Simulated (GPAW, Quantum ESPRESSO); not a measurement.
## Cl K ELNES/XANES of LiCl (Fm-3m) from DFT

Aim: the Cl K edge of LiCl (Fm-3m) by two routes, a Lanczos recursion (XSpectra) and a sum over empty bands (GPAW), to see which features are robust.

Main program and level: Quantum ESPRESSO 7.5; core-hole supercells, plane-wave PAW PBE (first program; GPAW 26.7.0 follows as the second).

An experiment to compare with: “Metal-Induced Gap States at Well Defined Alkali-Halide/Metal Interfaces” (2003, arxiv:cond-mat/0304006). Chlorine K-edge X-ray absorption was measured on epitaxial LiCl films of controlled thickness on Cu(001) and Ag(001) to find electronic states specific to the insulator/metal interface. Photoemission and Auger spectra were used to rule out interfacial chemical bonding, and the thickness dependence of the pre-peak gave the decay length of the gap states. It reports Cl K-edge features by Cl K-edge NEXAFS on bulk LiCl reference; the values are set beside the results at the end.

Most raw output is cut from this account.

The database entry behind the starting cell differs from later determinations by our own check (0.1 to 0.3 % short, probably kX units), so it need not match the best structure at ambient conditions.

## Step 1: The starting structure

Symmetry: Fm-3m, No. 225, cubic system. The conventional cell has a = 5.130 Å, b = 5.130 Å, c = 5.130 Å, α = 90.00°, β = 90.00°, γ = 90.00°. Cl has 6 Li at 2.56 Å nearest. Li has 6 Cl at 2.56 Å nearest. Farther neighbours and most contacts between anions are not listed.

Structure file:

```cif
data_structure
_symmetry_space_group_name_H-M 'P 1'
_symmetry_Int_Tables_number 1
_cell_length_a 3.6271
_cell_length_b 3.6271
_cell_length_c 3.6271
_cell_angle_alpha 60.000
_cell_angle_beta 60.000
_cell_angle_gamma 60.000
_cell_volume 33.74
loop_
_atom_site_label
_atom_site_type_symbol
_atom_site_fract_x
_atom_site_fract_y
_atom_site_fract_z
_atom_site_occupancy
Cl1 Cl 0.50000 0.50000 0.50000 1
Li2 Li 0.00000 0.00000 0.00000 1
```

## Step 2: Ground state of the crystal (Quantum ESPRESSO)

The ground state comes first: it tells whether the system has a gap, which decides how the excited electron is treated.

The PAW data sets are made with ld1.x, with reconstruction data.

scf.in

```
&control
   calculation='scf', prefix='x', pseudo_dir='../pp', outdir='tmp', tprnfor=.true.
/
&system
   ibrav=0, nat=2, ntyp=2, nbnd=9
   ecutwfc=51, ecutrho=360
   occupations='smearing', smearing='mv', degauss=0.015
/
&electrons
   conv_thr=2.0e-08, electron_maxstep=120
   mixing_beta=0.5
/
ATOMIC_SPECIES
Cl3 1.0 Cl.pbe-nl-kjpaw.UPF
Li 1.0 Li.pbe-sl-kjpaw.UPF
CELL_PARAMETERS angstrom
  0.00000000 2.56477000 2.56477000
  2.56477000 0.00000000 2.56477000
  2.56477000 2.56477000 0.00000000
ATOMIC_POSITIONS crystal
Cl3  0.50000000 0.50000000 0.50000000
Li   0.00000000 0.00000000 0.00000000
K_POINTS automatic
9 9 9 0 0 0
```

Launch:

```sh
OMP_NUM_THREADS=1 mpirun --oversubscribe --bind-to none -np 4 pw.x -nk 4 -in scf.in > scf.out
```

The job ended after 2.4 s (4 MPI ranks of Intel Xeon 6975P-C (Granite Rapids), shared host; peak memory 0.07 GiB; 8.7 s of CPU time).

Absorbing atoms carry a label of their own (element plus a letter or digit), as the spectrum program needs them as separate species.

The mesh shows a gap of 6.33 eV, so the hole is first treated in a charged cell, without the excited electron.

## Step 3: Spectrum without a core hole, Cl atom 1 (Quantum ESPRESSO)

Without a hole the spectrum is the empty density of states of the right symmetry on the absorber, weighted by matrix elements. It needs only the small cell and serves as the baseline.

The absorber has 6 Li at 2.56 Å (octahedral, site symmetry m-3m).

xspectra.in

```
&input_xspectra
   calculation='xanes_dipole', edge='K'
   prefix='x', outdir='tmp', xiabs=1, xe0=4.808
   xonly_plot=.false., x_save_file='xanes.sav'
   xniter=3000, xcheck_conv=20, xerror=0.005
   xcoordcrys=.false., xepsilon(1)=1, xepsilon(2)=0, xepsilon(3)=0
/
&plot
   xnepoint=413, xemin=-10, xemax=45, terminator=.true., cut_occ_states=.true.
   xgamma=0.4
/
&pseudos
   filecore='../Cl.wfc'
/
&cut_occ
   cut_desmooth=0.1, cut_stepl=0.05, cut_stepu=0.05, cut_ierror=1e-5
/
8 8 8 0 0 0
```

Launch:

```sh
OMP_NUM_THREADS=1 mpirun --oversubscribe --bind-to none -np 4 xspectra.x -nk 4 -in xspectra.in > xspectra.out
```

It took 10 s on 4 MPI ranks; peak memory 0.09 GiB; 39 s of CPU time.

The Cl K spectrum, Cl atom 1, no core hole (energy from the lowest empty level; intensity scaled to a mean of 1 over the first 20 eV; the points at xe0, where the cut of filled states can leave a spike, are interpolated):

```csv
E (eV),intensity
-2.0,0.05
-1.0,0.07
0.0,0.13
1.0,0.43
2.0,0.83
3.0,1.12
4.0,2.25
5.0,2.79
6.0,1.92
7.0,0.95
8.0,1.09
9.0,0.59
10.0,0.52
11.0,0.42
12.0,0.64
13.0,0.62
14.0,0.86
15.0,0.92
16.0,1.23
17.0,0.93
18.0,0.80
19.0,0.96
20.0,0.71
21.0,0.72
22.0,0.97
23.0,1.28
24.0,0.88
25.0,0.90
26.0,0.77
27.0,0.88
28.0,1.11
29.0,0.96
30.0,1.12
31.0,1.03
32.0,1.21
```

Main maxima below 24 eV (height): 4.1 eV (2.28), 5.1 eV (2.89), 7.8 eV (1.11), 16.2 eV (1.24), 19.1 eV (1.03) and 22.7 eV (1.32). A K edge sees empty p states on the absorber.

## Step 4: Another broadening

The final state's lifetime shortens with energy, so measured features broaden above the edge; the saved Lanczos coefficients are redrawn with a width that grows.

xspectra_plot.in

```
&input_xspectra
   calculation='xanes_dipole', edge='K'
   prefix='x', outdir='tmp', xiabs=1, xe0=4.808
   xonly_plot=.true., x_save_file='xanes.sav'
   xniter=3000, xcheck_conv=20, xerror=0.005
   xcoordcrys=.false., xepsilon(1)=1, xepsilon(2)=0, xepsilon(3)=0
/
&plot
   xnepoint=413, xemin=-10, xemax=45, terminator=.true., cut_occ_states=.true.
   gamma_mode='variable', gamma_energy(1)=4, gamma_energy(2)=25, gamma_value(1)=0.32, gamma_value(2)=2.5
/
&pseudos
   filecore='../Cl.wfc'
/
&cut_occ
   cut_desmooth=0.1, cut_stepl=0.05, cut_stepu=0.05, cut_ierror=1e-5
/
8 8 8 0 0 0
```

Launch:

```sh
OMP_NUM_THREADS=1 xspectra.x -in xspectra_plot.in > xspectra_plot.out
```

Run time: 3.8 s. Hardware: 1 MPI rank; peak memory 0.06 GiB.

With a Lorentzian half width 0.32 eV up to 4 eV, rising linearly to 2.5 eV at 25 eV (counted from xe0, 3.2 eV below the zero used here), the maxima are 5.1 eV (2.33) and 16.1 eV (0.93).

## Step 5: Reference energy of the supercell (Quantum ESPRESSO)

The photon energy needs a difference of total energies, so the cell and mesh of the coming hole run are first run without a hole.

scf.in

```
&control
   calculation='scf', prefix='x', pseudo_dir='../pp', outdir='tmp', tprnfor=.true.
/
&system
   ibrav=0, nat=12, ntyp=2, nbnd=34
   ecutwfc=51, ecutrho=360
   occupations='fixed'
/
&electrons
   conv_thr=1.2e-07, electron_maxstep=120
   mixing_beta=0.5
/
ATOMIC_SPECIES
Cl 1.0 Cl.pbe-nl-kjpaw.UPF
Li 1.0 Li.pbe-sl-kjpaw.UPF
CELL_PARAMETERS angstrom
  2.56477000 5.12954000 2.56477000
  5.12954000 -2.56477000 -2.56477000
  -2.56477000 5.12954000 -2.56477000
ATOMIC_POSITIONS crystal
Cl   0.75000000 0.00000000 0.75000000
Cl   0.25000000 0.33333333 0.91666667
Cl   0.75000000 0.66666667 0.08333333
Cl   0.75000000 0.33333333 0.41666667
Cl   0.25000000 0.66666667 0.58333333
Cl   0.25000000 0.00000000 0.25000000
Li   0.00000000 0.00000000 0.00000000
Li   0.50000000 0.33333333 0.16666667
Li   0.00000000 0.66666667 0.33333333
Li   0.00000000 0.33333333 0.66666667
Li   0.50000000 0.66666667 0.83333333
Li   0.50000000 0.00000000 0.50000000
K_POINTS automatic
3 4 4 0 0 0
```

Launch:

```sh
OMP_NUM_THREADS=1 mpirun --oversubscribe --bind-to none -np 4 pw.x -nk 4 -in scf.in > scf.out
```

Elapsed: 17 s, on 4 MPI ranks; peak memory 0.2 GiB; 66 s of CPU time.

Reference energy: -76598.334 eV with the cores included.

## Step 6: The atom with a core hole (Quantum ESPRESSO)

The frozen core must hold the hole, so the absorber gets a data set of its own.

Cl.pbe-nl-kjpaw-1sch.ld1.in

```
&input
   title='Cl', zed=17., rel=1, iswitch=3, dft='PBE',
   config='1s1 2s2 2p6 3s2 3p6 3d-1'
/
&inputp
   file_pseudopw='Cl.pbe-nl-kjpaw-1sch.UPF', author='',
   lpaw=.true.,
   pseudotype=3,
   lloc=2,
   which_augfun='PSQ',
   rmatch_augfun_nc=.true.,
   nlcc=.true.,
   new_core_ps=.true.,
   rcore=1.3,
   tm=.true.,
   zval=8,
   lgipaw_reconstruction=.true., use_paw_as_gipaw=.true.
/
5
3S  1  0  2.00  0.00  1.20  1.30  0.0
3S  1  0  0.00  6.20  1.20  1.30  0.0
3P  2  1  6.00  0.00  1.30  1.60  0.0
3P  2  1  0.00  3.20  1.30  1.60  0.0
3D  3  2  0.00  1.50  1.10  1.10  0.0
```

Launch:

```sh
ld1.x < Cl.pbe-nl-kjpaw-1sch.ld1.in > Cl.pbe-nl-kjpaw-1sch.ld1.out
```

Elapsed: 0.8 s, on 1 MPI rank; peak memory 0.12 GiB.

Removing the core electron and adding it to the valence shell costs the free atom 2830.3 eV.

## Step 7: Supercell with FCH, Cl atom 1 (Quantum ESPRESSO)

The holes are 6.3 Å apart. The excited electron is left out and a uniform background balances the charge.

Edit scf.in of step 5 so:

```diff
@@ -4,5 +4,6 @@
 &system
-   ibrav=0, nat=12, ntyp=2, nbnd=34
+   ibrav=0, nat=12, ntyp=3, nbnd=34
    ecutwfc=51, ecutrho=360
    occupations='fixed'
+   tot_charge=1
 /
@@ -13,2 +14,3 @@
 ATOMIC_SPECIES
+Cl0 1.0 Cl.pbe-nl-kjpaw-1sch.UPF
 Cl 1.0 Cl.pbe-nl-kjpaw.UPF
@@ -20,3 +22,3 @@
 ATOMIC_POSITIONS crystal
-Cl   0.75000000 0.00000000 0.75000000
+Cl0  0.75000000 0.00000000 0.75000000
 Cl   0.25000000 0.33333333 0.91666667
```

Launch:

```sh
OMP_NUM_THREADS=1 mpirun --oversubscribe --bind-to none -np 4 pw.x -nk 4 -in scf.in > scf.out
```

Run time: 21 s. Hardware: 4 MPI ranks; peak memory 0.2 GiB; 82 s of CPU time.

Energy with the hole: -73767.245 eV, cores included.

## Step 8: Spectrum with FCH, Cl atom 1 (Quantum ESPRESSO)

The Lanczos recursion gives the spectrum without computing empty bands; each polarisation needs a run of its own on the full k mesh. xe0 is set between filled and empty states, and states below it are cut. The file of filecore holds the core orbital, taken from the hole-free data set.

Edit xspectra.in of step 3 so:

```diff
@@ -2,3 +2,3 @@
    calculation='xanes_dipole', edge='K'
-   prefix='x', outdir='tmp', xiabs=1, xe0=4.808
+   prefix='x', outdir='tmp', xiabs=1, xe0=4.7982
    xonly_plot=.false., x_save_file='xanes.sav'
@@ -17,2 +17,2 @@
 /
-8 8 8 0 0 0
+4 5 5 0 0 0
```

xspectra_1.in, as its differences from xspectra.in of step 8:

```diff
@@ -5,3 +5,3 @@
    xniter=3000, xcheck_conv=20, xerror=0.005
-   xcoordcrys=.false., xepsilon(1)=1, xepsilon(2)=0, xepsilon(3)=0
+   xcoordcrys=.false., xepsilon(1)=0, xepsilon(2)=1, xepsilon(3)=0
 /
```

Launch:

```sh
OMP_NUM_THREADS=1 mpirun --oversubscribe --bind-to none -np 4 xspectra.x -nk 4 -in xspectra.in > xspectra.out
```

Wall time 99 s (4 MPI ranks); peak memory 0.15 GiB.

The Cl K spectrum, Cl atom 1, full core hole (charged cell) (energy from the lowest empty level; intensity scaled to a mean of 1 over the first 20 eV; the points at xe0, where the cut of filled states can leave a spike, are interpolated):

```
E (eV)  intensity
  -2.0       0.05
  -1.5       0.06
  -1.0       0.08
  -0.5       0.10
   0.0       0.14
   0.5       0.23
   1.0       0.39
   1.5       0.72
   2.0       1.16
   2.5       1.47
   3.0       1.75
   3.5       2.59
   4.0       2.88
   4.5       2.52
   5.0       2.06
   5.5       1.59
   6.0       1.13
   6.5       0.80
   7.0       0.62
   7.5       0.59
   8.0       0.72
   8.5       0.66
   9.0       0.53
   9.5       0.43
  10.0       0.45
  10.5       0.43
  11.0       0.40
  11.5       0.42
  12.0       0.51
  12.5       0.68
  13.0       0.78
  13.5       0.81
  14.0       0.80
  14.5       0.92
  15.0       1.11
  15.5       1.24
  16.0       1.24
  16.5       1.26
  17.0       1.13
  17.5       1.00
  18.0       0.91
  18.5       0.85
  19.0       0.87
  19.5       0.83
  20.0       0.80
  20.5       0.85
  21.0       0.91
  21.5       0.97
  22.0       1.18
  22.5       1.18
  23.0       1.23
  23.5       1.36
  24.0       1.28
  24.5       1.02
  25.0       0.86
  25.5       0.86
  26.0       0.91
  26.5       0.96
  27.0       1.01
  27.5       1.10
  28.0       1.20
  28.5       1.28
  29.0       1.17
  29.5       1.20
  30.0       1.32
  30.5       1.32
  31.0       1.25
  31.5       1.28
  32.0       1.28
```

Main maxima below 24 eV (height): 3.8 eV (2.90), 8.1 eV (0.72), 16.3 eV (1.28) and 23.6 eV (1.37). 

The hole costs E(hole) − E(ground) = 2831.09 eV, and the lowest empty level of the hole cell lies at 7.51 eV, which puts the zero at 2838.60 eV. One term is added: -17.92 eV, since the hole is spin-paired here and a spin-polarised one costs that much less in the free atom (computed apart). The photon energy is then 2820.68 eV. The functional and the charged cell's background leave an error of a few eV in such absolute values.

## Step 9: Another broadening

Edit xspectra_plot.in of step 4 so:

```diff
@@ -2,3 +2,3 @@
    calculation='xanes_dipole', edge='K'
-   prefix='x', outdir='tmp', xiabs=1, xe0=4.808
+   prefix='x', outdir='tmp', xiabs=1, xe0=4.7982
    xonly_plot=.true., x_save_file='xanes.sav'
@@ -17,2 +17,2 @@
 /
-8 8 8 0 0 0
+4 5 5 0 0 0
```

Launch:

```sh
OMP_NUM_THREADS=1 xspectra.x -in xspectra_plot.in > xspectra_plot.out
```

Run time: 3.1 s. Hardware: 1 MPI rank; peak memory 0.05 GiB.

With a Lorentzian half width 0.32 eV up to 4 eV, rising linearly to 2.5 eV at 25 eV (counted from xe0, 2.7 eV below the zero used here), the maxima are 3.8 eV (2.59) and 16.1 eV (1.01).

## Step 10: Supercell with XCH, Cl atom 1 (Quantum ESPRESSO)

The holes are 6.3 Å apart. The excited electron is kept in the cell, where it fills the lowest empty states and screens the hole.

Changed against the first core-hole run: core hole to XCH.

Edit scf.in of step 7 so:

```diff
@@ -4,6 +4,5 @@
 &system
-   ibrav=0, nat=12, ntyp=3, nbnd=34
+   ibrav=0, nat=12, ntyp=3, nbnd=38
    ecutwfc=51, ecutrho=360
-   occupations='fixed'
-   tot_charge=1
+   occupations='smearing', smearing='gaussian', degauss=0.003
 /
```

Launch:

```sh
OMP_NUM_THREADS=1 mpirun --oversubscribe --bind-to none -np 4 pw.x -nk 4 -in scf.in > scf.out
```

It took 21 s on 4 MPI ranks; peak memory 0.21 GiB; 81 s of CPU time.

Energy with the hole: -73759.058 eV, cores included.

## Step 11: Excitation energy, Cl atom 1 (Quantum ESPRESSO)

With the excited electron kept in the cell the system stays neutral, and the energy difference is an excitation energy by itself. In a small cell that electron takes up a good share of the lowest empty band, or all of one, which shifts the value from the true onset.

The total-energy difference is 2839.28 eV. With the free-atom term of -17.92 eV for this edge, the photon energy is 2821.36 eV.

## Step 12: Ground state of the crystal (GPAW)

The second program starts from its own ground state, on the same cell and functional.

scf.py

```python
import numpy as np
from ase import Atoms
from ase.parallel import parprint, paropen
from gpaw import GPAW, PW, FermiDirac, Mixer, MixerDif, setup_paths
from gpaw.test import gen
setup_paths.insert(0, '.')
gen('Cl', name='nch1s', xcname='PBE', corehole=(1, 0, 0), write_xml=True)
from gpaw.mpi import world
world.barrier()

atoms = Atoms('ClLi',
    cell=[[0, 2.56477, 2.56477],
     [2.56477, 0, 2.56477],
     [2.56477, 2.56477, 0]],
    scaled_positions=[[0.5, 0.5, 0.5],
     [0, 0, 0]],
    pbc=True)
atoms.calc = calc = GPAW(legacy_gpaw=True, mode=PW(500, force_complex_dtype=True), xc='PBE', setups={0: 'nch1s'},
    kpts={'size': (8, 8, 8), 'gamma': True}, occupations=FermiDirac(0.05),
    charge=0, mixer=Mixer(0.1, 5, 50), maxiter=150,
    convergence={'density': 0.0001, 'eigenstates': 1e-6}, txt='scf.txt')
energy = atoms.get_potential_energy() + calc.get_reference_energy()
ef = calc.get_fermi_level()
out = dict(energy=energy, fermi=ef, forces=atoms.get_forces().tolist())
parprint(f'all-electron energy {energy:.4f} eV, Fermi level {ef:.4f} eV')
ev = np.array([[calc.get_eigenvalues(k, s) for k in range(len(calc.get_ibz_k_points()))] for s in range(calc.get_number_of_spins())])
out['homo'], out['lumo'], out['counts'] = ev[ev < ef].max(), ev[ev > ef].min(), sorted(set((ev < ef).sum((0, 2)).tolist()))
out['filled'] = (ev[:, 0] < ef).sum(1).tolist()
import json
with paropen('out.json', 'w') as f:
    json.dump(out, f)
```

Launch:

```sh
OMP_NUM_THREADS=1 mpirun -n 4 gpaw python scf.py
```

The mesh shows a gap of 6.32 eV, so the hole is first treated in a charged cell, without the excited electron.

(Part 1 of 2 ends here.)

[Logs are printed without paths, hosts, clocks, repeated set-up lines and the standing remarks that a program may print on its own settings, such as how far it seeks lower states.]

[Hosts, paths, dates, database ids (printed as entryN), source tags and the programs' standing remarks are cut or masked in the printed files.]

[Lists of maxima count a maximum above −3 eV only where it reaches 4 % of the highest in the window and stands out from its surroundings by 2 % of it (1.5 % where it reaches 55 %); shoulders and weaker maxima are passed over, and of the rest the first, up to two pre-edge ones and the few strongest are named.]
